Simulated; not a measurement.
# H_O (+2) in a 64-atom cell of Li3VO4 (Pmn2_1)

How does the lattice of Li3VO4 (Pmn2_1) respond to H_O at charge +2, and which states lie at the filling edge? The model is a cell of 64 host atoms with 1 O taken out and 1 H put in.

Main program and level: unnamed code; plane-wave PAW DFT, PBEsol; relaxation and single points of a defect supercell at fixed charge in a uniform background.

**1. Starting point**

The cell holds 64 atoms: 24 Li, 8 V, 31 O and 1 H. Its edges and angles: a = 9.648 Å, b = 9.648 Å, c = 9.648 Å, α = 98.7°, β = 111.7°, γ = 118.7°. It derives from Li3VO4 (space group Pmn2_1). Nearest the centre at fractional (0.645, 0.668, 0.702): H52 at 0.00 Å, V32 at 1.72 Å, Li10 at 1.96 Å, Li16 at 1.98 Å, Li24 at 1.98 Å, O61 at 2.77 Å, O56 at 2.82 Å, O47 at 2.83 Å. The cell carries charge +2.

The host's dielectric constants go in as inputs: (3.25, 3.13, 3.33) for the electrons alone, (6.65, 6.29, 7.70) with the ions, from a response run on this crystal (DFPT, PBEsol) at that run's own cell.

The cell's shortest repeat is 9.6 Å.

The total moment is held at 1 μB.

**2. Relaxing the atoms, PBEsol**

Each atom starts 0.05 Å or so off its site in a random direction. Forces are taken at one point at (¼, ¼, ¼). The cell holds 2 electrons fewer than the neutral one, with a uniform background that keeps it neutral on the whole. The electron count is odd, so at least one spin is unpaired; this run locks the moment at 1 μB.

A first try with fixed occupations did not converge (80 cycles in all, 95 s). This run has a Fermi–Dirac width of 0.01 eV.

Contents of qp2_M1.relax_smeared/input.yaml:

```yaml
crystal:
  lattice:
    - [-6.28601216, 5.41796067, 4.92165736]
    - [6.28601216, -5.41796067, 4.92165736]
    - [6.28601216, 5.41796067, -4.92165736]
  atoms:
    - { symbol: Li, position: [0.33914451, 0.12883353, 0.45779915] }
    - { symbol: Li, position: [0.33914451, 0.62883353, 0.95779915] }
    - { symbol: Li, position: [0.83914451, 0.12883353, 0.95779915] }
    - { symbol: Li, position: [0.83914451, 0.62883353, 0.45779915] }
    - { symbol: Li, position: [0.42103438, 0.38134536, 0.29220085] }
    - { symbol: Li, position: [0.42103438, 0.88134536, 0.79220085] }
    - { symbol: Li, position: [0.92103438, 0.38134536, 0.79220085] }
    - { symbol: Li, position: [0.92103438, 0.88134536, 0.29220085] }
    - { symbol: Li, position: [0.42103438, 0.12883353, 0.03968902] }
    - { symbol: Li, position: [0.42103438, 0.62883353, 0.53968902] }
    - { symbol: Li, position: [0.92103438, 0.12883353, 0.53968902] }
    - { symbol: Li, position: [0.92103438, 0.62883353, 0.03968902] }
    - { symbol: Li, position: [0.33914451, 0.38134536, 0.71031098] }
    - { symbol: Li, position: [0.33914451, 0.88134536, 0.21031098] }
    - { symbol: Li, position: [0.83914451, 0.38134536, 0.21031098] }
    - { symbol: Li, position: [0.83914451, 0.88134536, 0.71031098] }
    - { symbol: Li, position: [0.08861835, 0.25533765, 0.33328069] }
    - { symbol: Li, position: [0.08861835, 0.75533765, 0.83328069] }
    - { symbol: Li, position: [0.58861835, 0.25533765, 0.83328069] }
    - { symbol: Li, position: [0.58861835, 0.75533765, 0.33328069] }
    - { symbol: Li, position: [0.17205696, 0.25533765, 0.91671931] }
    - { symbol: Li, position: [0.17205696, 0.75533765, 0.41671931] }
    - { symbol: Li, position: [0.67205696, 0.25533765, 0.41671931] }
    - { symbol: Li, position: [0.67205696, 0.75533765, 0.91671931] }
    - { symbol: V, position: [0.08546854, 0.00052658, 0.08494196] }
    - { symbol: V, position: [0.08546854, 0.50052658, 0.58494196] }
    - { symbol: V, position: [0.58546854, 0.00052658, 0.58494196] }
    - { symbol: V, position: [0.58546854, 0.50052658, 0.08494196] }
    - { symbol: V, position: [0.16558462, 0.00052658, 0.66505804] }
    - { symbol: V, position: [0.16558462, 0.50052658, 0.16505804] }
    - { symbol: V, position: [0.66558462, 0.00052658, 0.16505804] }
    - { symbol: V, position: [0.66558462, 0.50052658, 0.66505804] }
    - { symbol: O, position: [0.21519257, 0.1676592, 0.27234663] }
    - { symbol: O, position: [0.21519257, 0.6676592, 0.77234663] }
    - { symbol: O, position: [0.71519257, 0.1676592, 0.77234663] }
    - { symbol: O, position: [0.71519257, 0.6676592, 0.27234663] }
    - { symbol: O, position: [0.41314872, 0.32682811, 0.08632061] }
    - { symbol: O, position: [0.41314872, 0.82682811, 0.58632061] }
    - { symbol: O, position: [0.91314872, 0.32682811, 0.58632061] }
    - { symbol: O, position: [0.91314872, 0.82682811, 0.08632061] }
    - { symbol: O, position: [0.21519257, 0.44284594, 0.54753337] }
    - { symbol: O, position: [0.21519257, 0.94284594, 0.04753337] }
    - { symbol: O, position: [0.71519257, 0.44284594, 0.04753337] }
    - { symbol: O, position: [0.71519257, 0.94284594, 0.54753337] }
    - { symbol: O, position: [0.14531257, 0.44284594, 0.97765337] }
    - { symbol: O, position: [0.14531257, 0.94284594, 0.47765337] }
    - { symbol: O, position: [0.64531257, 0.44284594, 0.47765337] }
    - { symbol: O, position: [0.64531257, 0.94284594, 0.97765337] }
    - { symbol: O, position: [0.14531257, 0.1676592, 0.70246663] }
    - { symbol: O, position: [0.14531257, 0.6676592, 0.20246663] }
    - { symbol: O, position: [0.64531257, 0.1676592, 0.20246663] }
    - { symbol: H, position: [0.64531257, 0.6676592, 0.70246663] }
    - { symbol: O, position: [0.37002561, 0.05452162, 0.81550399] }
    - { symbol: O, position: [0.37002561, 0.55452162, 0.31550399] }
    - { symbol: O, position: [0.87002561, 0.05452162, 0.31550399] }
    - { symbol: O, position: [0.87002561, 0.55452162, 0.81550399] }
    - { symbol: O, position: [0.48901763, 0.05452162, 0.43449601] }
    - { symbol: O, position: [0.48901763, 0.55452162, 0.93449601] }
    - { symbol: O, position: [0.98901763, 0.05452162, 0.93449601] }
    - { symbol: O, position: [0.98901763, 0.55452162, 0.43449601] }
    - { symbol: O, position: [0.49050749, 0.32682811, 0.66367939] }
    - { symbol: O, position: [0.49050749, 0.82682811, 0.16367939] }
    - { symbol: O, position: [0.99050749, 0.32682811, 0.16367939] }
    - { symbol: O, position: [0.99050749, 0.82682811, 0.66367939] }
  host:
    repeats: [1, 1, 1]
    atoms:
      - { symbol: Li, position: [0.33914451, 0.12883353, 0.45779915] }
      - { symbol: Li, position: [0.33914451, 0.62883353, 0.95779915] }
      # ... 62 more atoms of the perfect host
total_charge: 2
basis:
  ecutwfc: 420
  xc_grid: 2
hamiltonian:
  xc: pbesol
kpoints:
  mp_grid: { grid: [1, 1, 1], shift: [0.25, 0.25, 0.25] }
magnetization:
  spin_polarized: true
  initial_magnetization: 1
  spin_locking: { lock_magnetization: hard }
scf:
  occupations: { method: fermi_dirac, width: 0.01 }
  max_iter: 80
output:
  forces: true
  charged_corrections:
    epsilon: [3.25, 3.13, 3.33]
    static_epsilon: [6.65, 6.29, 7.7]
    defect_position: [0.645313, 0.667659, 0.702467]
relax:
  f_tol: 0.02
  max_steps: 80
  random_displacement: { amplitude: 0.05, seed: 4825 }
checkpoint:
  write: "../qp2_M1.relax_smeared.run"
  compress: false
  write_wavefunctions: true
  write_every: 100000
```

Command:

```console
dft run input.yaml --threads 4 --pin off --max-ram 7536MiB --backend cpu --events-out ev --progress --plain --runs-dir out
```

Numbers of over 12 decimals in the logs are rounded to 6 here.

What it wrote:

```text
[... repeated set-up lines and file paths are left out, and long positions are rounded to six places ...]
Engine: dft, aarch64-unknown-linux-gnu
Pseudopotentials: kind: paw
Pseudopotential: Li, paw, valence charge 3, recommended cutoff 420 eV (normal), Li.paw
Pseudopotential: V, paw, valence charge 13, recommended cutoff 420 eV (normal), V.paw
Pseudopotential: O, paw, valence charge 6, recommended cutoff 420 eV (normal), O.paw
Pseudopotential: H, paw, valence charge 1, recommended cutoff 420 eV (normal), H.paw
Functional definition: PBEsol
  exchange = pbesol_x
  correlation = pbesol_c
Crystal: 64 atoms, lattice volume = 670.475 Å³
Basis set: ecut = 420 eV, 13091 PW (Γ), exchange–correlation on 144×144×144 points (8 copies of the dense FFT grid, shifted against one another)
Bands: 245, of which v1, the nominal top of the filled ones, is band 181 counted from 1 (180 counted from 0)
Symmetry: 1 space group operations
k-points: 1
Non-local potential: Li, projectors of the file, l = 0: 3, l = 1: 2, l = 2: 1
Non-local potential: V, projectors of the file, l = 0: 3, l = 1: 2, l = 2: 3, l = 3: 1
Non-local potential: O, projectors of the file, l = 0: 2, l = 1: 2, l = 2: 1
Non-local potential: H, projectors of the file, l = 0: 2, l = 1: 1
PAW form: soft (Blöchl's): semilocal exchange-correlation on the pseudo side does not see the compensation charge
PAW frozen core: V, regenerated for the run's functional, and the local potential with it (the file was generated under x = pbe(κ = 0.804, μ = 0.219515), c = pbe(β = 0.066725))
PAW frozen core: O, regenerated for the run's functional, and the local potential with it (the file was generated under x = pbe(κ = 0.804, μ = 0.219515), c = pbe(β = 0.066725))
PAW one-centre angular grid: Li, 110 points (default); XC on 64 Gauss nodes
PAW one-centre angular grid: V, 590 points (default); XC on 64 Gauss nodes
PAW one-centre angular grid: O, 110 points (default); XC on 64 Gauss nodes
PAW one-centre angular grid: H, 110 points (default); XC on 64 Gauss nodes
Initial density: superposition of atomic densities (chi_scale 0.1, normalization cell, long waves kept (reshape's long-wave potential 0.28 eV rms))
Starting moments: Σ|m| = 1 μB on 64 of 64 sites
Initial wavefunctions: pseudopotential atomic-orbital guess
Functional: x = pbesol(κ = 0.804, μ = 0.123457), c = pbesol(β = 0.046)
SCF iter   1: F=—  HF=-45355.123379 eV  |F-HF|=—  |Δ(HF+E_count)|=         —  Δρ=3.88e-2 (↑3.80e-2 ↓3.88e-2)  dr2=4.53e1  dr2_m=4.72e-2  M=1.000 μB ∫|m|=1.003 μB  β_m=0.30  ethr=3.10e-3  ⟨swp⟩=5.0  Hψ=1576  notcnv=0  defer=48
preconditioner: auto → Kerker (q_TF=auto, 2.461 Å⁻¹)  [metal: Δε(μ)=0.005 eV  Ē_g=11.442 eV  σ=0.010 eV  W_gap=0.13  n_scr=170 (ndim 8)  ℏωp=22.6 eV  f_vac=0.000  D(μ)=52.78/eV (n_scr^D=608)]
spin=Collinear: Kerker preconditioning applied to the charge; magnetization (m = ρ↑ − ρ↓) channel mixes plain (no charge-response kernel on spin).
SCF iter   2: F=—  HF=-45390.305236 eV  |F-HF|=—  |Δ(HF+E_count)|=    3.52e1  Δρ=2.47e-2 (↑2.43e-2 ↓2.47e-2)  dr2=2.13e1  dr2_m=2.85e-2  M=1.000 μB ∫|m|=1.010 μB  β_m=0.54  ethr=3.10e-3  ⟨swp⟩=3.0  Hψ=896  notcnv=0  defer=110
SCF iter   3: F=—  HF=-45431.509148 eV  |F-HF|=—  |Δ(HF+E_count)|=    4.12e1  Δρ=9.42e-3 (↑9.42e-3 ↓9.28e-3)  dr2=3.35e0  dr2_m=4.92e-3  M=1.000 μB ∫|m|=1.110 μB  β_m=0.75  ethr=3.10e-3  ⟨swp⟩=2.0  Hψ=870  notcnv=0  defer=110
SCF iter   4: F=—  HF=-45433.288392 eV  |F-HF|=—  |Δ(HF+E_count)|=    1.78e0  Δρ=4.48e-3 (↑4.48e-3 ↓4.38e-3)  dr2=6.26e-1  dr2_m=9.93e-4  M=1.000 μB ∫|m|=1.205 μB  β_m=0.87  ethr=9.27e-4  ⟨swp⟩=2.0  Hψ=770  notcnv=0  defer=110
SCF iter   5: F=—  HF=-45433.549231 eV  |F-HF|=—  |Δ(HF+E_count)|=   2.61e-1  Δρ=1.80e-3 (↑1.64e-3 ↓1.80e-3)  dr2=9.33e-2  dr2_m=8.07e-4  M=1.000 μB ∫|m|=1.237 μB  β_m=0.94  ethr=1.73e-4  ⟨swp⟩=5.5  Hψ=896  notcnv=0  defer=110
SCF iter   6: F=—  HF=-45433.600638 eV  |F-HF|=—  |Δ(HF+E_count)|=         —  Δρ=1.17e-3 (↑1.11e-3 ↓1.17e-3)  dr2=4.65e-2  dr2_m=4.15e-4  M=1.000 μB ∫|m|=1.253 μB  β_m=0.94  ethr=2.58e-5  ⟨swp⟩=3.5  Hψ=852  notcnv=0  defer=113
Mixer restart at iter 6: flushing history
SCF iter   7: F=—  HF=-45433.603629 eV  |F-HF|=—  |Δ(HF+E_count)|=   2.99e-3  Δρ=6.47e-4 (↑6.44e-4 ↓6.47e-4)  dr2=1.16e-2  dr2_m=3.34e-5  M=1.000 μB ∫|m|=1.252 μB  β_m=0.84  ethr=1.29e-5  ⟨swp⟩=3.0  Hψ=908  notcnv=0  defer=116
SCF iter   8: F=—  HF=-45433.604704 eV  |F-HF|=—  |Δ(HF+E_count)|=   1.08e-3  Δρ=2.18e-4 (↑1.89e-4 ↓2.18e-4)  dr2=4.43e-3  dr2_m=3.23e-5  M=1.000 μB ∫|m|=1.252 μB  β_m=0.92  ethr=3.22e-6  ⟨swp⟩=2.0  Hψ=794  notcnv=0  defer=116
SCF iter   9: F=—  HF=-45433.605278 eV  |F-HF|=—  |Δ(HF+E_count)|=   5.74e-4  Δρ=1.79e-4 (↑1.41e-4 ↓1.79e-4)  dr2=1.76e-3  dr2_m=3.44e-5  M=1.000 μB ∫|m|=1.252 μB  β_m=0.96  ethr=1.23e-6  ⟨swp⟩=2.5  Hψ=605  notcnv=0  defer=116
SCF iter  10: F=—  HF=-45433.605142 eV  |F-HF|=—  |Δ(HF+E_count)|=   1.36e-4  Δρ=1.35e-4 (↑1.10e-4 ↓1.35e-4)  dr2=6.04e-4  dr2_m=1.19e-5  M=1.000 μB ∫|m|=1.252 μB  β_m=0.97  ethr=4.87e-7  ⟨swp⟩=2.5  Hψ=793  notcnv=0  defer=116
SCF iter  11: F=—  HF=-45433.605182 eV  |F-HF|=—  |Δ(HF+E_count)|=   4.01e-5  Δρ=1.22e-4 (↑5.96e-5 ↓1.22e-4)  dr2=1.65e-4  dr2_m=3.23e-5  M=1.000 μB ∫|m|=1.252 μB  β_m=0.98  ethr=1.67e-7  ⟨swp⟩=2.0  Hψ=689  notcnv=0  defer=116
SCF iter  12: F=—  HF=-45433.605193 eV  |F-HF|=—  |Δ(HF+E_count)|=   1.07e-5  Δρ=5.71e-5 (↑3.02e-5 ↓5.71e-5)  dr2=7.37e-5  dr2_m=7.12e-6  M=1.000 μB ∫|m|=1.252 μB  β_m=0.99  ethr=4.56e-8  ⟨swp⟩=2.0  Hψ=722  notcnv=0  defer=116
SCF iter  13: F=—  HF=-45433.605176 eV  |F-HF|=—  |Δ(HF+E_count)|=   1.69e-5  Δρ=3.59e-5 (↑2.99e-5 ↓3.59e-5)  dr2=3.60e-5  dr2_m=9.88e-7  M=1.000 μB ∫|m|=1.252 μB  β_m=0.98  ethr=2.04e-8  ⟨swp⟩=2.0  Hψ=836  notcnv=0  defer=116
SCF iter  14: F=—  HF=-45433.605181 eV  |F-HF|=—  |Δ(HF+E_count)|=   5.16e-6  Δρ=2.28e-5 (↑1.23e-5 ↓2.28e-5)  dr2=1.10e-5  dr2_m=1.02e-6  M=1.000 μB ∫|m|=1.252 μB  β_m=0.99  ethr=9.97e-9  ⟨swp⟩=2.0  Hψ=835  notcnv=0  defer=116
SCF iter  15: F=—  HF=-45433.605181 eV  |F-HF|=—  |Δ(HF+E_count)|=   1.03e-7  Δρ=9.77e-6 (↑8.97e-6 ↓9.77e-6)  dr2=5.30e-6  dr2_m=5.01e-8  M=1.000 μB ∫|m|=1.252 μB  β_m=1.00  ethr=3.04e-9  ⟨swp⟩=2.0  Hψ=755  notcnv=0  defer=116
SCF iter  16: F=—  HF=-45433.605182 eV  |F-HF|=—  |Δ(HF+E_count)|=   8.64e-7  Δρ=3.27e-5 (↑1.51e-5 ↓3.27e-5)  dr2=1.58e-5  dr2_m=1.31e-6  M=1.000 μB ∫|m|=1.252 μB  β_m=1.00  ethr=1.47e-9  ⟨swp⟩=2.0  Hψ=764  notcnv=0  defer=116
[...]
relax step   8: F+E_penalty+E_count = -45435.04034337 eV  Δ(F+E_penalty+E_count) = -2.734e-4 eV  max|allowed force component| = 3.686e-2 eV/Å  Δτ_max = 0.0153 Å  (9 SCF iters, dr2 threshold 7.25e-7 eV, accepted)
SCF iter   1: F=—  HF=-45435.040811 eV  |F-HF|=—  |Δ(HF+E_count)|=         —  Δρ=1.66e-4 (↑1.37e-4 ↓1.66e-4)  dr2=4.51e-4  dr2_m=9.53e-6  M=1.000 μB ∫|m|=1.256 μB  β_m=0.65  ethr=1.02e-6  ⟨swp⟩=4.0  Hψ=1093  notcnv=0  defer=115
SCF iter   2: F=—  HF=-45435.040563 eV  |F-HF|=—  |Δ(HF+E_count)|=   2.48e-4  Δρ=6.08e-5 (↑5.56e-5 ↓6.08e-5)  dr2=7.02e-5  dr2_m=1.53e-6  M=1.000 μB ∫|m|=1.256 μB  β_m=0.58  ethr=1.25e-7  ⟨swp⟩=2.0  Hψ=782  notcnv=0  defer=113
SCF iter   3: F=—  HF=-45435.040558 eV  |F-HF|=—  |Δ(HF+E_count)|=   4.61e-6  Δρ=2.77e-5 (↑1.85e-5 ↓2.77e-5)  dr2=1.27e-5  dr2_m=7.14e-7  M=1.000 μB ∫|m|=1.256 μB  β_m=0.70  ethr=1.95e-8  ⟨swp⟩=2.0  Hψ=701  notcnv=0  defer=113
SCF iter   4: F=—  HF=-45435.040560 eV  |F-HF|=—  |Δ(HF+E_count)|=   1.47e-6  Δρ=1.11e-5 (↑8.81e-6 ↓1.11e-5)  dr2=2.11e-6  dr2_m=8.82e-8  M=1.000 μB ∫|m|=1.256 μB  β_m=0.71  ethr=3.51e-9  ⟨swp⟩=2.0  Hψ=832  notcnv=0  defer=113
SCF iter   5: F=—  HF=-45435.040560 eV  |F-HF|=—  |Δ(HF+E_count)|=   4.13e-7  Δρ=4.37e-6 (↑3.19e-6 ↓4.37e-6)  dr2=3.53e-7  dr2_m=2.56e-8  M=1.000 μB ∫|m|=1.256 μB  β_m=0.80  ethr=5.85e-10  ⟨swp⟩=2.0  Hψ=774  notcnv=0  defer=113
SCF iter   6: F=—  HF=-45435.040560 eV  |F-HF|=—  |Δ(HF+E_count)|=   1.00e-7  Δρ=2.28e-6 (↑1.36e-6 ↓2.28e-6)  dr2=7.49e-8  dr2_m=7.58e-9  M=1.000 μB ∫|m|=1.256 μB  β_m=0.90  ethr=9.78e-11  ⟨swp⟩=2.0  Hψ=832  notcnv=0  defer=113
SCF iter   7: F=—  HF=-45435.040560 eV  |F-HF|=—  |Δ(HF+E_count)|=   3.39e-8  Δρ=2.61e-6 (↑1.20e-6 ↓2.61e-6)  dr2=1.22e-7  dr2_m=6.50e-9  M=1.000 μB ∫|m|=1.256 μB  β_m=0.93  ethr=2.08e-11  ⟨swp⟩=2.0  Hψ=832  notcnv=0  defer=113
SCF iter   8: F=—  HF=-45435.040560 eV  |F-HF|=—  |Δ(HF+E_count)|=  3.64e-11  Δρ=3.69e-6 (↑5.18e-7 ↓3.69e-6)  dr2=1.60e-7  dr2_m=1.86e-8  M=1.000 μB ∫|m|=1.256 μB  β_m=0.91  ethr=2.08e-11  ⟨swp⟩=1.0  Hψ=490  notcnv=0  defer=113
SCF iter   9: F=-45435.040560 eV  HF=-45435.040560 eV  |F-HF|=2.89e-9  |Δ(HF+E_count)|=   5.78e-9  Δρ=3.49e-7 (↑2.74e-7 ↓3.49e-7)  dr2=3.46e-9  dr2_m=9.47e-11  M=1.000 μB ∫|m|=1.256 μB  ethr=2.08e-11  ⟨swp⟩=1.0  Hψ=988  notcnv=0
the starting moments were not kept: 7 of 64 ended reversed and 0 kept their direction, counting a site from 0.1 of the cell's largest site moment. [...]
SCF 9 converged in 9 iterations: F = -45435.040560 eV  dr2 = 3.46e-9
relax step   9: F+E_penalty+E_count = -45435.04056015 eV  Δ(F+E_penalty+E_count) = -2.168e-4 eV  max|allowed force component| = 6.689e-3 eV/Å  Δτ_max = 0.0067 Å  (9 SCF iters, accepted)
NSCF: frozen V_eff on 1 k-points
the band table was solved once a step of the walk had ended and its energy, with any forces and stress, was formed, with the checks that follow a solve (1874 applications of the Hamiltonian). They found nothing against the state; [...]
SCF converged after 9 iterations
Stability checked in part: among states of this total moment the steps that led to this state did not find it unstable. No probe was made; neither looks for a lower state of another moment (fixed_total_moment; see scf.lower_state_search)
Magnetization: 1.0000 μB (181.0000 up, 180.0000 down)
Absolute magnetization: 1.2561 μB (∫|ρ↑−ρ↓|, with the PAW one-centre terms)
Spin contamination: 0.0013 ħ² per cell (⟨S²⟩ above its minimum at these occupations)
Per-site moments (μB) at R_I (Å): [(0.000213213, 0.800322), (0.000831061, 0.800591), (0.000840992, 0.801830), [... 61 left out ...]
Free energy (F): -45435.040560 eV
Harris-Foulkes:  -45435.040560 eV  (|F-HF|=2.89e-9)
Internal energy: -45435.021341 eV  (E = F + TS)
E sigma→0 (E₀):  -45435.030951 eV
Entropy (-TS):   -0.019219 eV (-0.300 meV/atom)
Fermi energy:    2.903959 (↑ 4.593374, ↓ 2.903959) eV
--- Per-component energies (eV) ---
  E_band       = -4958.097737
  E_kinetic    = 8644.361470
  E_local      = -29155.984069  (includes V_loc(G=0)·N_el)
  E_nonlocal   = 309.980821
  E_hartree    = 11359.273487
  E_xc         = -3550.354375
  E_vxc        = -4548.087929  (∫ρ·V_xc dr)
  E_paw        = -13859.379687  (= ΣΔE_a)
  E_vpaw       = -2926.995035  (= ΣTr[D̂ρ^β])
  E_aug_tail   = 0.077514  (compensation charges beyond the density's cutoff)
  E_ewald      = -19185.287859
  E_core_change = 2.291358  (= ΣΔE_core)
  E_smearing   = -0.019219  (= −TS)
  E_closure    = 0.000000  (closes the sum)
  E_deformation_potential = 29.834374  (in the stress; not in F)
  Σ components = -45435.040560   (vs F -45435.040560, Δ=0.00e0)
--- Forces (eV/Å), atoms counted from 1 ---
  atom   1  Li     0.00210213     0.00098989     0.00159961
  atom   2  Li     0.00067813    -0.00038955    -0.00013375
  [... 7 atoms left out ...]
  atom  10  Li    -0.00063044     0.00271818     0.00052630
  [... 2 atoms left out ...]
  atom  13  Li    -0.00288959     0.00172097     0.00020577
  [... 2 atoms left out ...]
  atom  16  Li    -0.00139407     0.00082225    -0.00019960
  [... 7 atoms left out ...]
  atom  24  Li    -0.00185196    -0.00018627     0.00007795
  [... 7 atoms left out ...]
  atom  32  V      0.00457448    -0.00292457    -0.00172419
  [... 14 atoms left out ...]
  atom  47  O     -0.00477083    -0.00418149     0.00010817
  [... 4 atoms left out ...]
  atom  52  H      0.00093365    -0.00030172    -0.00033342
  [... 3 atoms left out ...]
  atom  56  O      0.00257215     0.00668945     0.00104156
  [... 4 atoms left out ...]
  atom  61  O      0.00168137    -0.00119093    -0.00365137
  [... 2 atoms left out ...]
  atom  64  O     -0.00006142     0.00127865     0.00062160
  max |Σ_I F_I| component: 5.69e-6 eV/Å
--- Charged-cell corrections in eV (Makov–Payne, q = +2.000 e, ε = [6.650, 6.290, 7.700]) ---
  F (periodic)     = -45435.040560  (uncorrected; the corrections below are reported, never added to it)
  E_corr1          = +1.382556  (monopole, q²α_M/2ε̄L, of the cell on which ε is isotropic)
  F Makov-Payne    = -45433.658004  (F + E_corr1; no measured alignment; for a localised charge, not one spread in a band: unchecked)
  no potential alignment in this run, which stands beside a crystal: run the host's input off dft write-host-input, and read the two finished runs by dft place-levels (neither reads a slab, a wire or a sheet, whose cell leaves a vacuum)
--- Band table (eV) ---
  k-point 0 ↑: bands = ["-60.2090", "-59.8473", "-59.8374", "-59.8365", [... 237 left out ...] "13.6190", "13.6435", "13.6616", "13.7435"]
  k-point 0 ↓: bands = ["-60.2093", "-59.8590", "-59.8583", "-59.8501", [... 237 left out ...] "13.6295", "13.6562", "13.6726", "13.7571"]
--- Relaxed structure (9 steps of the walk, 9 accepted, 0 SCFs on fresh bases) ---
  F+E_penalty+E_count = -45435.04056015 eV   max|allowed force component| = 6.689e-3 eV/Å
  atoms:
    - { symbol: Li, position: [0.334848, 0.124905, 0.454947] }
    - { symbol: Li, position: [0.340903, 0.629493, 0.958311] }
    [... 7 atoms left out ...]
    - { symbol: Li, position: [0.402826, 0.623166, 0.526602] }
    [... 2 atoms left out ...]
    - { symbol: Li, position: [0.331198, 0.376391, 0.712084] }
    [... 2 atoms left out ...]
    - { symbol: Li, position: [0.871687, 0.916874, 0.711648] }
    [... 7 atoms left out ...]
    - { symbol: Li, position: [0.673806, 0.760498, 0.935292] }
    [... 7 atoms left out ...]
    - { symbol: V, position: [0.669120, 0.495186, 0.663399] }
    [... 14 atoms left out ...]
    - { symbol: O, position: [0.646775, 0.445564, 0.478782] }
    [... 4 atoms left out ...]
    - { symbol: H, position: [0.647406, 0.660508, 0.698883] }
    [... 3 atoms left out ...]
    - { symbol: O, position: [0.870555, 0.556211, 0.815005] }
    [... 4 atoms left out ...]
    - { symbol: O, position: [0.493996, 0.332092, 0.664138] }
    [... 2 atoms left out ...]
    - { symbol: O, position: [0.990801, 0.823451, 0.664533] }
```

Elapsed: 5.2 min, on 4 threads of Arm Neoverse V1, shared host; peak memory 2.1 GiB; 20 min of CPU time.

(Part 1 of 2 ends here.)

[Logs are printed without paths, hosts, clocks, repeated set-up lines and the standing remarks that a program may print on its own settings, such as how far it seeks lower states.]

[Hosts, paths, dates, database ids (printed as entryN), source tags and the programs' standing remarks are cut or masked in the printed files.]

[A defect's name tells the site on which it was built; relaxed atoms can leave that site.]

[For some hosts the program warned that the k-mesh of the response run may be too coarse for force constants and the static dielectric constant; such warnings are not shown here.]
